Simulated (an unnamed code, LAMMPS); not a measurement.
## Li+ BF4- in ethylene carbonate and dimethyl sulfoxide and propylene carbonate at 380 K (188 atoms): a reference run and its variants

Density of this cell: 1.24 g/cm³. The cell holds 188 atoms: 44 C, 34 O, 76 H, 4 S, 5 B, 20 F and 5 Li. Its edges and angles: a = 13.287 Å, b = 13.287 Å, c = 13.287 Å, α = 90.0°, β = 90.0°, γ = 90.0°. 4 ethylene carbonate, 4 dimethyl sulfoxide, 6 propylene carbonate, 5 Li+, 5 BF4- placed at random, at 1.24 g/cm³; overlaps pushed apart, then 10 ps at 550 K with stiff harmonic cages for PF6 and BF4 with UFF radii; Joung-Cheatham ions (J. Phys. Chem. B 112, 9020 (2008)); MMFF94 bonds, angles, torsions, charges and radii (Halgren, J. Comput. Chem. 17, 490 (1996)) in harmonic and 12-6 forms; charges of ions scaled by 0.8. Snapshot after 30 ps at 380 K and fixed volume.

Geometry: as built.

Reference run: Kohn-Sham DFT, PBE+D3(BJ), PAW (set soft_2), plane waves (unnamed code), cutoff 420 eV, Γ point, fixed occupations.

* r.m.s. force component: 1.083 eV/Å
* pressure: 2.577 GPa
* gap (highest filled to lowest empty level): 3.192 eV
* SCF cycles: 11
* time: 14 s on 8 threads of Intel Xeon Platinum 8559C (Emerald Rapids), shared host

Q: Estimate how much each variant changes the results, and its time and memory.
- support functions medium
- support functions low
- k-mesh 2×2×2
- own harder PAW set (1050 eV)
- cutoff 600 eV
- spin polarised
- functional r2SCAN+D3(BJ) (500 eV)
- functional BLYP+D3(BJ)
- scf.mixing.algorithm = "msr1", scf.mixing.beta = 0.1 and scf.mixing.ndim = 2

Differences are against the plane-wave reference (Kohn-Sham DFT, PBE+D3(BJ), PAW (set soft_2), plane waves), whose r.m.s. force component is 1.08 eV/Å. Energies are set beside the reference only for runs with its functional, potentials and electron count. The program adds a Pulay correction for the finite basis to its stress, so pressure follows the cutoff otherwise than in a code without one. Times are for 8 threads of Intel Xeon Platinum 8559C (Emerald Rapids), shared host. The reference's time includes grids, which some other runs skip.

| run | Δ force, r.m.s. (meV/Å) | share of r.m.s. force (%) | Δ energy (meV/atom) | Δ pressure (GPa) | Δ gap (eV) | cycles | time | host memory (GiB) |
| --- | --- | --- | --- | --- | --- | --- | --- | --- |
| reference | - | - | - | - | - | 11 | 14 s | 3.6 |
| support functions medium | 5.49 | 0.507 | -4.72 | -0.0219 | -4.0e-4 | 17 | 2 min | 7.3 |
| support functions low | 5.53 | 0.510 | -4.72 | -0.0219 | -0.002 | 15 | 1.8 min | 7.0 |
| k-mesh 2×2×2 | 0.206 | 0.019 | -0.0353 | 7.0e-4 | 1.0e-4 | 11 | 2.3 min | 12 |
| own harder PAW set (1050 eV) | 10.9 | 1.01 | - | 0.0166 | 0.0029 | 17 | 94 s | 13 |
| cutoff 600 eV | 4.6 | 0.425 | -3.62 | -0.0182 | -2.0e-4 | 11 | 21 s | 5.6 |
| spin polarised § | 0.017 | 0.0015 | 0 | 0 | 0 | 12 | 15 s | 4.1 |
| functional r2SCAN+D3(BJ) (500 eV) | 201 | 18.5 | - | -1.91 | 0.490 | 11 | 34 s | 7.1 |
| functional BLYP+D3(BJ) | 151 | 14.0 | - | 0.398 | -0.0163 | 11 | 13 s | 3.6 |
| scf.mixing.algorithm = "msr1", scf.mixing.beta = 0.1 and scf.mixing.ndim = 2 | 0.018 | 0.0017 | 0 | 0 | 1.0e-4 | 17 | 16 s | 3.5 |

§ No starting moments were typed, so this run doesn't test for magnetism.

Among the changes of functional, dispersion, potentials or spin set against this reference that can be judged, functional r2SCAN+D3(BJ) (500 eV) moves the forces most, by 201 meV/Å r.m.s. (19 %). Left aside, for changing more than the model or being in doubt: spin polarised (0.017 meV/Å). Among numerical settings the force difference runs from 0.018 meV/Å (scf.mixing.algorithm = "msr1", scf.mixing.beta = 0.1 and scf.mixing.ndim = 2) to 5.5 meV/Å (support functions low). At 188 atoms the fastest of the runs at a preset level, support functions low, takes roughly 7.9 times the time of plane waves (whose run also made extra analyses, so the like-for-like ratio is larger), in 15 SCF cycles against 11. Differences between support functions and plane waves include what basis error the plane-wave run still has. 

[Hosts, paths, dates, database ids (printed as entryN), source tags and the programs' standing remarks are cut or masked in the printed files.]

[The MMFF94 radii named for the starting cell were scaled by 0.96; in molecules described by MMFF94, hydrogen bound to N, O or S took a small fixed 12-6 site in their place.]
